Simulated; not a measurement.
# Charge state 0 of Mo_V in NaCaVO4 (Cmcm)

Wanted: the geometry of Mo_V at charge 0 in NaCaVO4 (Cmcm), and the states that it brings. We take a cell of 28 host atoms with 1 V taken out and 1 Mo put in.

Main program and level: unnamed code; plane-wave PAW DFT, PBEsol; relaxation and single points of a defect supercell.

### Step 1. The starting structure

The cell holds 28 atoms: 4 Na, 4 Ca, 3 V, 1 Mo and 16 O. Its edges and angles: a = 5.850 Å, b = 9.253 Å, c = 7.106 Å, α = 90.0°, β = 90.0°, γ = 90.0°. It derives from NaCaVO4 (space group Cmcm). Nearest the centre at fractional (0.500, 0.352, 0.250): Mo12 at 0.00 Å, O14 at 1.69 Å, O20 at 1.69 Å, O28 at 1.74 Å, O23 at 1.74 Å, Na4 at 3.03 Å, Na3 at 3.33 Å, Na2 at 3.57 Å.

Known beforehand: the electronic dielectric constant, (3.41, 3.40, 3.29), and the static one, (23.61, 8.76, 7.34), computed on the host (DFPT, PBEsol).

The cell's shortest repeat is 5.8 Å.

The run is spin-polarised, with the moment locked to 1 μB.

### Step 2. Relaxation, PBEsol

Each atom starts 0.05 Å or so off its site in a random direction: a symmetric start keeps its symmetry, and would miss off-centre moves and Jahn–Teller distortions. Forces are taken at one point at (¼, ¼, ¼). The electron count is odd, so at least one spin is unpaired; this run locks the moment at 1 μB.

Input file q0_M1.relax/input.yaml:

```yaml
crystal:
  lattice:
    - [5.84954686, 0.0, 0.0]
    - [0.0, 9.2529522, 0.0]
    - [0.0, 0.0, 7.10634231]
  atoms:
    - { symbol: Na, position: [0.0, 0.82040618, 0.75] }
    - { symbol: Na, position: [0.5, 0.32040618, 0.75] }
    - { symbol: Na, position: [0.0, 0.17959382, 0.25] }
    - { symbol: Na, position: [0.5, 0.67959382, 0.25] }
    - { symbol: Ca, position: [0.0, 0.5, 0.5] }
    - { symbol: Ca, position: [0.5, 0.0, 0.5] }
    - { symbol: Ca, position: [0.0, 0.5, 0.0] }
    - { symbol: Ca, position: [0.5, 0.0, 0.0] }
    - { symbol: V, position: [0.0, 0.14794337, 0.75] }
    - { symbol: V, position: [0.5, 0.64794337, 0.75] }
    - { symbol: V, position: [0.0, 0.85205663, 0.25] }
    - { symbol: Mo, position: [0.5, 0.35205663, 0.25], spin: 1.0 }
    - { symbol: O, position: [0.0, 0.74561744, 0.05756989] }
    - { symbol: O, position: [0.5, 0.24561744, 0.05756989] }
    - { symbol: O, position: [0.0, 0.25438256, 0.55756989] }
    - { symbol: O, position: [0.5, 0.75438256, 0.55756989] }
    - { symbol: O, position: [0.0, 0.25438256, 0.94243011] }
    - { symbol: O, position: [0.5, 0.75438256, 0.94243011] }
    - { symbol: O, position: [0.0, 0.74561744, 0.44243011] }
    - { symbol: O, position: [0.5, 0.24561744, 0.44243011] }
    - { symbol: O, position: [0.24110214, 0.03747483, 0.75] }
    - { symbol: O, position: [0.74110214, 0.53747483, 0.75] }
    - { symbol: O, position: [0.25889786, 0.46252517, 0.25] }
    - { symbol: O, position: [0.75889786, 0.96252517, 0.25] }
    - { symbol: O, position: [0.25889786, 0.53747483, 0.75] }
    - { symbol: O, position: [0.75889786, 0.03747483, 0.75] }
    - { symbol: O, position: [0.24110214, 0.96252517, 0.25] }
    - { symbol: O, position: [0.74110214, 0.46252517, 0.25] }
  host:
    repeats: [1, 1, 1]
    atoms:
      - { symbol: Na, position: [0.0, 0.82040618, 0.75] }
      - { symbol: Na, position: [0.5, 0.32040618, 0.75] }
      # ... 26 more atoms of the perfect host
basis:
  ecutwfc: 420
  xc_grid: 2
hamiltonian:
  xc: pbesol
  pseudopotentials: { kind: paw, paw: { folder: soft_1 }, xc_functional: pbe }
kpoints:
  mp_grid: { grid: [1, 1, 1], shift: [0.25, 0.25, 0.25] }
magnetization:
  spin_polarized: true
  initial_magnetization: 1
  spin_locking: { lock_magnetization: hard }
scf:
  occupations: { method: fixed }
  max_iter: 100
output:
  forces: true
  charged_corrections:
    epsilon: [3.41, 3.4, 3.29]
    static_epsilon: [23.61, 8.76, 7.34]
    defect_position: [0.5, 0.352057, 0.25]
relax:
  f_tol: 0.02
  max_steps: 80
  random_displacement: { amplitude: 0.05, seed: 4935 }
checkpoint:
  write: "../q0_M1.relax.run"
  compress: false
  write_wavefunctions: true
  write_every: 100000
```

The run is started by

```console
> dft run input.yaml --threads 4 --pin off --max-ram 15073MiB --backend cpu --events-out ev --progress --plain --runs-dir out
```

Numbers of over 12 decimals in the logs are rounded to 6 here.

The log of the run:

```text
[... repeated set-up lines and file paths are left out, and long positions are rounded to six places ...]
Engine: dft, aarch64-unknown-linux-gnu
Pseudopotentials: kind: paw
Pseudopotential: Na, paw, valence charge 9, recommended cutoff 420 eV (normal), soft_1/Na.paw
Pseudopotential: Ca, paw, valence charge 10, recommended cutoff 420 eV (normal), soft_1/Ca.paw
Pseudopotential: V, paw, valence charge 13, recommended cutoff 420 eV (normal), soft_1/V.paw
Pseudopotential: Mo, paw, valence charge 14, recommended cutoff 420 eV (normal), soft_1/Mo.paw
Pseudopotential: O, paw, valence charge 6, recommended cutoff 420 eV (normal), soft_1/O.paw
Functional definition: PBEsol
  exchange = pbesol_x
  correlation = pbesol_c
Crystal: 28 atoms, lattice volume = 384.635 Å³
Basis set: ecut = 420 eV, 7527 PW (Γ), exchange–correlation on 80×128×96 points (8 copies of the dense FFT grid, shifted against one another)
Bands: 141, of which v1, the nominal top of the filled ones, is band 113 counted from 1 (112 counted from 0)
Symmetry: 1 space group operations
k-points: 1
Non-local potential: Na, projectors of the file, l = 0: 3, l = 1: 2, l = 2: 1
Non-local potential: Ca, projectors of the file, l = 0: 3, l = 1: 2, l = 2: 2
Non-local potential: V, projectors of the file, l = 0: 3, l = 1: 2, l = 2: 3, l = 3: 1
Non-local potential: Mo, projectors of the file, l = 0: 3, l = 1: 2, l = 2: 2, l = 3: 1
Non-local potential: O, projectors of the file, l = 0: 2, l = 1: 2, l = 2: 1
PAW form: soft (Blöchl's): semilocal exchange-correlation on the pseudo side does not see the compensation charge
PAW frozen core: Na, regenerated for the run's functional, and the local potential with it (the file was generated under x = pbe(κ = 0.804, μ = 0.219515), c = pbe(β = 0.066725))
PAW frozen core: Ca, regenerated for the run's functional, and the local potential with it (the file was generated under x = pbe(κ = 0.804, μ = 0.219515), c = pbe(β = 0.066725))
PAW frozen core: V, regenerated for the run's functional, and the local potential with it (the file was generated under x = pbe(κ = 0.804, μ = 0.219515), c = pbe(β = 0.066725))
PAW frozen core: Mo, regenerated for the run's functional, and the local potential with it (the file was generated under x = pbe(κ = 0.804, μ = 0.219515), c = pbe(β = 0.066725))
PAW frozen core: O, regenerated for the run's functional, and the local potential with it (the file was generated under x = pbe(κ = 0.804, μ = 0.219515), c = pbe(β = 0.066725))
PAW one-centre angular grid: Na, 110 points (default); XC on 64 Gauss nodes
PAW one-centre angular grid: Ca, 110 points (default); XC on 64 Gauss nodes
PAW one-centre angular grid: V, 590 points (default); XC on 64 Gauss nodes
PAW one-centre angular grid: Mo, 590 points (default); XC on 64 Gauss nodes
PAW one-centre angular grid: O, 110 points (default); XC on 64 Gauss nodes
Initial density: superposition of atomic densities (chi_scale 0.1, normalization cell, long waves kept (reshape's long-wave potential 0.36 eV rms))
Starting moments: Σ|m| = 1 μB on 1 of 28 sites
Initial wavefunctions: pseudopotential atomic-orbital guess
Functional: x = pbesol(κ = 0.804, μ = 0.123457), c = pbesol(β = 0.046)
SCF iter   1: F=—  HF=-35652.813686 eV  |F-HF|=—  |Δ(HF+E_count)|=         —  Δρ=5.59e-2 (↑5.59e-2 ↓4.09e-2)  dr2=6.78e1  dr2_m=6.81e-1  M=1.000 μB ∫|m|=1.098 μB  β_m=0.30  ethr=3.10e-3  ⟨swp⟩=6.0  Hψ=844  notcnv=0  defer=48
preconditioner: auto → Resta (q_TF=auto, 2.495 Å⁻¹)  ε∞=5.4  [insulator: Δε(μ)=0.098 eV  Ē_g=10.300 eV  n_scr=110 (ndim 8)  ℏωp=21.5 eV  f_vac=0.000  ε∞_Penn≈5.4]
spin=Collinear: Resta preconditioning applied to the charge; magnetization (m = ρ↑ − ρ↓) channel mixes plain (no charge-response kernel on spin).
SCF iter   2: F=—  HF=-35641.487877 eV  |F-HF|=—  |Δ(HF+E_count)|=    1.13e1  Δρ=3.51e-2 (↑3.51e-2 ↓2.62e-2)  dr2=2.59e1  dr2_m=4.59e-1  M=1.000 μB ∫|m|=1.150 μB  β_m=0.45  ethr=3.10e-3  ⟨swp⟩=2.0  Hψ=496  notcnv=0  defer=48
SCF iter   3: F=—  HF=-35638.197386 eV  |F-HF|=—  |Δ(HF+E_count)|=    3.29e0  Δρ=4.91e-2 (↑4.91e-2 ↓2.94e-2)  dr2=3.21e1  dr2_m=7.01e-1  M=1.000 μB ∫|m|=1.231 μB  β_m=0.36  ethr=3.10e-3  ⟨swp⟩=4.0  Hψ=606  notcnv=0  defer=50
SCF iter   4: F=—  HF=-35635.116961 eV  |F-HF|=—  |Δ(HF+E_count)|=    3.08e0  Δρ=2.34e-2 (↑2.34e-2 ↓1.21e-2)  dr2=4.96e0  dr2_m=3.16e-1  M=1.000 μB ∫|m|=1.197 μB  β_m=0.42  ethr=3.10e-3  ⟨swp⟩=6.0  Hψ=862  notcnv=0  defer=50
SCF iter   5: F=—  HF=-35634.944574 eV  |F-HF|=—  |Δ(HF+E_count)|=   1.72e-1  Δρ=2.18e-2 (↑2.18e-2 ↓6.73e-3)  dr2=5.49e0  dr2_m=3.30e-1  M=1.000 μB ∫|m|=1.132 μB  β_m=0.39  ethr=2.20e-3  ⟨swp⟩=3.5  Hψ=515  notcnv=0  defer=48
SCF iter   6: F=—  HF=-35634.879130 eV  |F-HF|=—  |Δ(HF+E_count)|=   6.54e-2  Δρ=2.85e-2 (↑2.85e-2 ↓6.75e-3)  dr2=7.31e0  dr2_m=5.83e-1  M=1.000 μB ∫|m|=1.172 μB  β_m=0.30  ethr=2.20e-3  ⟨swp⟩=2.0  Hψ=474  notcnv=0  defer=49
SCF iter   7: F=—  HF=-35634.697798 eV  |F-HF|=—  |Δ(HF+E_count)|=   1.81e-1  Δρ=1.86e-2 (↑1.86e-2 ↓4.99e-3)  dr2=2.79e0  dr2_m=2.33e-1  M=1.000 μB ∫|m|=1.202 μB  β_m=0.26  ethr=2.20e-3  ⟨swp⟩=2.5  Hψ=285  notcnv=0  defer=46
SCF iter   8: F=—  HF=-35634.516437 eV  |F-HF|=—  |Δ(HF+E_count)|=   1.81e-1  Δρ=1.25e-2 (↑1.25e-2 ↓2.59e-3)  dr2=1.06e0  dr2_m=1.27e-1  M=1.000 μB ∫|m|=1.176 μB  β_m=0.54  ethr=1.24e-3  ⟨swp⟩=2.0  Hψ=333  notcnv=0  defer=45
SCF iter   9: F=—  HF=-35634.486108 eV  |F-HF|=—  |Δ(HF+E_count)|=   3.03e-2  Δρ=8.64e-3 (↑8.64e-3 ↓2.08e-3)  dr2=5.76e-1  dr2_m=6.25e-2  M=1.000 μB ∫|m|=1.150 μB  β_m=0.49  ethr=4.71e-4  ⟨swp⟩=2.5  Hψ=344  notcnv=0  defer=53
SCF iter  10: F=—  HF=-35634.489361 eV  |F-HF|=—  |Δ(HF+E_count)|=   3.25e-3  Δρ=1.37e-2 (↑1.37e-2 ↓8.02e-4)  dr2=1.42e0  dr2_m=1.60e-1  M=1.000 μB ∫|m|=1.103 μB  β_m=0.49  ethr=2.56e-4  ⟨swp⟩=2.0  Hψ=375  notcnv=0  defer=50  recentre
SCF iter  11: F=—  HF=-35634.471024 eV  |F-HF|=—  |Δ(HF+E_count)|=   1.83e-2  Δρ=6.34e-3 (↑6.34e-3 ↓1.00e-3)  dr2=3.11e-1  dr2_m=3.43e-2  M=1.000 μB ∫|m|=1.134 μB  β_m=0.44  ethr=2.56e-4  ⟨swp⟩=2.5  Hψ=277  notcnv=0  defer=53
SCF iter  12: F=—  HF=-35634.465049 eV  |F-HF|=—  |Δ(HF+E_count)|=   5.98e-3  Δρ=2.81e-3 (↑2.81e-3 ↓4.58e-4)  dr2=5.25e-2  dr2_m=6.20e-3  M=1.000 μB ∫|m|=1.104 μB  β_m=0.36  ethr=1.38e-4  ⟨swp⟩=2.0  Hψ=292  notcnv=0  defer=53
SCF iter  13: F=—  HF=-35634.464435 eV  |F-HF|=—  |Δ(HF+E_count)|=   6.14e-4  Δρ=2.27e-3 (↑2.27e-3 ↓2.99e-4)  dr2=3.13e-2  dr2_m=4.22e-3  M=1.000 μB ∫|m|=1.102 μB  β_m=0.68  ethr=2.33e-5  ⟨swp⟩=2.0  Hψ=244  notcnv=0  defer=53
[...]
relax step   3: F+E_penalty+E_count = -35635.88386592 eV  Δ(F+E_penalty+E_count) = -2.661e-1 eV  max|allowed force component| = 4.741e-1 eV/Å  Δτ_max = 0.2000 Å  (10 SCF iters, dr2 threshold 1.00e-4 eV, accepted)
relax step   4: F+E_penalty+E_count = -35635.94083519 eV  Δ(F+E_penalty+E_count) = -5.697e-2 eV  max|allowed force component| = 3.303e-1 eV/Å  Δτ_max = 0.0842 Å  (9 SCF iters, dr2 threshold 1.49e-5 eV, accepted)
relax step   5: F+E_penalty+E_count = -35635.95929297 eV  Δ(F+E_penalty+E_count) = -1.846e-2 eV  max|allowed force component| = 1.793e-1 eV/Å  Δτ_max = 0.0319 Å  (7 SCF iters, dr2 threshold 1.20e-5 eV, accepted)
relax step   6: F+E_penalty+E_count = -35635.96106029 eV  Δ(F+E_penalty+E_count) = -1.767e-3 eV  max|allowed force component| = 1.198e-1 eV/Å  Δτ_max = 0.0976 Å  (7 SCF iters, dr2 threshold 9.47e-6 eV, accepted)
relax step   7: F+E_penalty+E_count = -35635.96611392 eV  Δ(F+E_penalty+E_count) = -5.054e-3 eV  max|allowed force component| = 5.837e-2 eV/Å  Δτ_max = 0.0322 Å  (8 SCF iters, dr2 threshold 4.23e-6 eV, accepted)
relax step   8: F+E_penalty+E_count = -35635.96651237 eV  Δ(F+E_penalty+E_count) = -3.984e-4 eV  max|allowed force component| = 1.173e-2 eV/Å  Δτ_max = 0.0073 Å  (7 SCF iters, dr2 threshold 8.10e-7 eV, accepted)
iter 1 solved again at ethr=2.36e-10 eV; its pass at ethr=3.10e-3 eV (dr2=5.30e-7 eV) is discarded
SCF iter   1: F=—  HF=-35635.966513 eV  |F-HF|=—  |Δ(HF+E_count)|=         —  Δρ=5.75e-6 (↑5.75e-6 ↓5.63e-6)  dr2=5.30e-7  dr2_m=1.50e-9  M=1.000 μB ∫|m|=1.059 μB  β_m=0.30  ethr=2.36e-10  ⟨swp⟩=1.0  Hψ=690  notcnv=0  defer=42
SCF iter   2: F=—  HF=-35635.966513 eV  |F-HF|=—  |Δ(HF+E_count)|=   2.01e-8  Δρ=2.85e-6 (↑2.85e-6 ↓2.80e-6)  dr2=1.25e-7  dr2_m=8.52e-10  M=1.000 μB ∫|m|=1.059 μB  β_m=0.29  ethr=2.36e-10  ⟨swp⟩=2.0  Hψ=434  notcnv=0  defer=42
SCF iter   3: F=-35635.966513 eV  HF=-35635.966513 eV  |F-HF|=3.68e-8  |Δ(HF+E_count)|=   1.30e-8  Δρ=1.98e-6 (↑1.98e-6 ↓1.94e-6)  dr2=6.17e-8  dr2_m=5.44e-10  M=1.000 μB ∫|m|=1.059 μB  ethr=4.44e-11  ⟨swp⟩=3.0  Hψ=552  notcnv=0
SCF 9 converged in 3 iterations: F = -35635.966513 eV  dr2 = 6.17e-8
relax step   9: F+E_penalty+E_count = -35635.96651271 eV  Δ(F+E_penalty+E_count) = -3.370e-7 eV  max|allowed force component| = 1.174e-2 eV/Å  Δτ_max = 0.0000 Å  (3 SCF iters, accepted)
NSCF: frozen V_eff on 1 k-points
the band table was solved once a step of the walk had ended and its energy, with any forces and stress, was formed, with the checks that follow a solve (1309 applications of the Hamiltonian). They found nothing against the state; [...]
SCF converged after 3 iterations
Magnetization: 1.0000 μB (113.0000 up, 112.0000 down)
Absolute magnetization: 1.0646 μB (∫|ρ↑−ρ↓|, with the PAW one-centre terms)
Spin contamination: 0.0017 ħ² per cell (⟨S²⟩ above its minimum at these occupations)
Per-site moments (μB) at R_I (Å): [(4.613132067214704e-5, 0.941581), (0.000399327, 0.953355), (0.00177402, 0.956682), [... 25 left out ...]
Free energy (F): -35635.966513 eV
Harris-Foulkes:  -35635.966513 eV  (|F-HF|=3.68e-8)
Internal energy: -35635.966513 eV  (E = F + TS)
E sigma→0 (E₀):  -35635.966513 eV
Fermi energy:    8.295625 (↑ 8.295625, ↓ 4.677552) eV
--- Per-component energies (eV) ---
  E_band       = -2565.054541
  E_kinetic    = 5468.569298
  E_local      = -20347.666719  (includes V_loc(G=0)·N_el)
  E_nonlocal   = 2712.231947
  E_hartree    = 7343.826365
  E_xc         = -2304.135886
  E_vxc        = -2929.769953  (∫ρ·V_xc dr)
  E_paw        = -13462.039591  (= ΣΔE_a)
  E_vpaw       = -2156.088866  (= ΣTr[D̂ρ^β])
  E_aug_tail   = 0.015884  (compensation charges beyond the density's cutoff)
  E_ewald      = -15048.684710
  E_core_change = 1.916898  (= ΣΔE_core)
  E_smearing   = -0.000000  (= −TS)
  E_closure    = 0.000000  (closes the sum)
  Σ components = -35635.966513   (vs F -35635.966513, Δ=0.00e0)
--- Forces (eV/Å), atoms counted from 1 ---
  atom   1  Na    -0.00384771     0.00118772     0.00177450
  atom   2  Na    -0.00185570    -0.00305668     0.00562390
  atom   3  Na    -0.00271498    -0.00062829     0.00329086
  atom   4  Na     0.00158324    -0.00132713    -0.00409634
  atom   5  Ca     0.00502623    -0.00668798     0.00533009
  atom   6  Ca    -0.00622679     0.00735564    -0.00438816
  atom   7  Ca    -0.00051668    -0.00291146    -0.00656719
  atom   8  Ca    -0.00367030     0.00559141     0.00343872
  atom   9  V      0.00154655     0.01151589    -0.00005397
  atom  10  V     -0.00362720    -0.00485473     0.00398343
  atom  11  V     -0.00953132     0.00510268    -0.00339367
  atom  12  Mo     0.01162945    -0.00880454     0.00114684
  atom  13  O      0.00348002    -0.00497458    -0.00380530
  atom  14  O     -0.00719749     0.00445231    -0.00303772
  atom  15  O      0.00605509    -0.00255362     0.00148894
  atom  16  O      0.00420206     0.00383996    -0.00241809
  atom  17  O      0.00204081    -0.00227900    -0.00177024
  atom  18  O      0.00002595     0.00371937     0.00213825
  atom  19  O      0.00632320     0.00167873     0.00569448
  atom  20  O      0.00166928     0.00350843    -0.00484129
  atom  21  O      0.00601983    -0.00966658    -0.00037207
  atom  22  O     -0.00499775     0.00810719    -0.00130079
  atom  23  O     -0.01173860     0.00786184    -0.00835849
  atom  24  O      0.00637099    -0.00846771    -0.00115706
  atom  25  O     -0.00230179    -0.00239212     0.00460910
  atom  26  O      0.00092967    -0.00363654     0.00424611
  atom  27  O      0.00214713     0.00165769     0.00231454
  atom  28  O     -0.00072770    -0.00334499     0.00044585
  max |Σ_I F_I| component: 9.55e-5 eV/Å
--- Band table (eV) ---
  k-point 0 ↑: bands = ["-58.0979", "-58.0954", "-58.0320", "-55.1057", [... 133 left out ...] "12.5432", "12.6308", "12.6636", "12.7369"]
  k-point 0 ↓: bands = ["-58.0956", "-58.0753", "-58.0085", "-54.6906", [... 133 left out ...] "12.5583", "12.6488", "12.6865", "12.7627"]
--- Relaxed structure (9 steps of the walk, 9 accepted, 0 SCFs on fresh bases) ---
  F+E_penalty+E_count = -35635.96651271 eV   max|allowed force component| = 1.174e-2 eV/Å
  atoms:
    - { symbol: Na, position: [0.000319, 0.823743, 0.752849] }
    - { symbol: Na, position: [0.498516, 0.316064, 0.744585] }
    - { symbol: Na, position: [-0.004464, 0.172961, 0.255574] }
    - { symbol: Na, position: [0.496893, 0.691369, 0.248189] }
    - { symbol: Ca, position: [0.002147, 0.504776, 0.501667] }
    - { symbol: Ca, position: [0.498607, -0.004206, 0.502035] }
    - { symbol: Ca, position: [-0.004564, 0.501981, -0.001329] }
    - { symbol: Ca, position: [0.500378, -0.001564, -0.000888] }
    - { symbol: V, position: [-0.000497, 0.150250, 0.752644] }
    - { symbol: V, position: [0.499729, 0.646410, 0.749560] }
    - { symbol: V, position: [-0.000268, 0.851366, 0.251300] }
    - { symbol: Mo, position: [0.499868, 0.355173, 0.247543] }
    - { symbol: O, position: [0.002590, 0.745918, 0.058158] }
    - { symbol: O, position: [0.447479, 0.238598, 0.050906] }
    - { symbol: O, position: [0.024439, 0.258365, 0.561607] }
    - { symbol: O, position: [0.497155, 0.752141, 0.556907] }
    - { symbol: O, position: [-0.025380, 0.254280, 0.947348] }
    - { symbol: O, position: [0.503685, 0.754678, 0.939937] }
    - { symbol: O, position: [-0.000608, 0.748655, 0.446883] }
    - { symbol: O, position: [0.557165, 0.234207, 0.439202] }
    - { symbol: O, position: [0.238867, 0.038239, 0.756996] }
    - { symbol: O, position: [0.738939, 0.534694, 0.748698] }
    - { symbol: O, position: [0.254613, 0.480345, 0.244903] }
    - { symbol: O, position: [0.756450, 0.959989, 0.248630] }
    - { symbol: O, position: [0.258407, 0.536554, 0.752103] }
    - { symbol: O, position: [0.759749, 0.038729, 0.743546] }
    - { symbol: O, position: [0.241240, 0.961844, 0.251708] }
    - { symbol: O, position: [0.741874, 0.482778, 0.256504] }
```

It took 47 s on 4 threads of Arm Neoverse V1, shared host; peak memory 0.94 GiB; 3 min of CPU time.

Relaxation path:

```tsv
step	energy less that of the first step (eV)	largest force component (eV/Å)
1	0.0000	5.5531
2	-1.1536	1.4277
3	-1.4197	0.4741
4	-1.4766	0.3303
5	-1.4951	0.1793
6	-1.4969	0.1198
7	-1.5019	0.0584
8	-1.5023	0.0117
9	-1.5023	0.0117
```

The atoms that moved most (Å, from the sites as typed, ahead of the random displacement, the mean shift of all atoms taken out):

```tsv
atom	dx	dy	dz	length
O20	0.338	-0.115	-0.025	0.358
O14	-0.304	-0.074	-0.049	0.317
O28	0.008	0.178	0.044	0.184
O23	-0.022	0.156	-0.038	0.162
O15	0.146	0.027	0.027	0.151
O17	-0.145	-0.010	0.033	0.149
Na4	-0.015	0.100	-0.015	0.102
Na3	-0.023	-0.071	0.038	0.083
```

Final coordinates:

```xyz
28
Lattice="5.8495 0.0000 0.0000 0.0000 9.2530 0.0000 0.0000 0.0000 7.1063" Properties=species:S:1:pos:R:3 pbc="T T T"
Na    0.0019    7.6221    5.3500
Na    2.9161    2.9245    5.2913
Na   -0.0261    1.6004    1.8162
Na    2.9066    6.3972    1.7637
Ca    0.0126    4.6707    3.5650
Ca    2.9166   -0.0389    3.5676
Ca   -0.0267    4.6448   -0.0094
Ca    2.9270   -0.0145   -0.0063
V    -0.0029    1.3903    5.3485
V     2.9232    5.9812    5.3266
V    -0.0016    7.8776    1.7858
Mo    2.9240    3.2864    1.7591
O     0.0152    6.9019    0.4133
O     2.6176    2.2077    0.3618
O     0.1430    2.3906    3.9910
O     2.9081    6.9595    3.9576
O    -0.1485    2.3528    6.7322
O     2.9463    6.9830    6.6795
O    -0.0036    6.9273    3.1757
O     3.2592    2.1671    3.1211
O     1.3973    0.3538    5.3795
O     4.3225    4.9475    5.3205
O     1.4894    4.4446    1.7404
O     4.4249    8.8827    1.7668
O     1.5116    4.9647    5.3447
O     4.4442    0.3584    5.2839
O     1.4111    8.8999    1.7887
O     4.3396    4.4671    1.8228
```

The largest force component ends at 0.0117 eV/Å, within the tolerance of 0.02 eV/Å. The energy fell by 1.50 eV, counted from the randomly displaced start.

Neighbours of Mo12 at the end:

```tsv
atom	distance (Å)
O14	1.792
O20	1.794
O23	1.844
O28	1.844
Na4	3.111
Na3	3.354
Na2	3.551
O17	3.624
Ca7	3.657
O15	3.677
```

[end of part 1 of 2]

[Logs are printed without paths, hosts, clocks, repeated set-up lines and the standing remarks that a program may print on its own settings, such as how far it seeks lower states.]

[Hosts, paths, dates, database ids (printed as entryN), source tags and the programs' standing remarks are cut or masked in the printed files.]

[A defect's name tells the site on which it was built; relaxed atoms can leave that site.]

[For some hosts the program warned that the k-mesh of the response run may be too coarse for force constants and the static dielectric constant; such warnings are not shown here.]
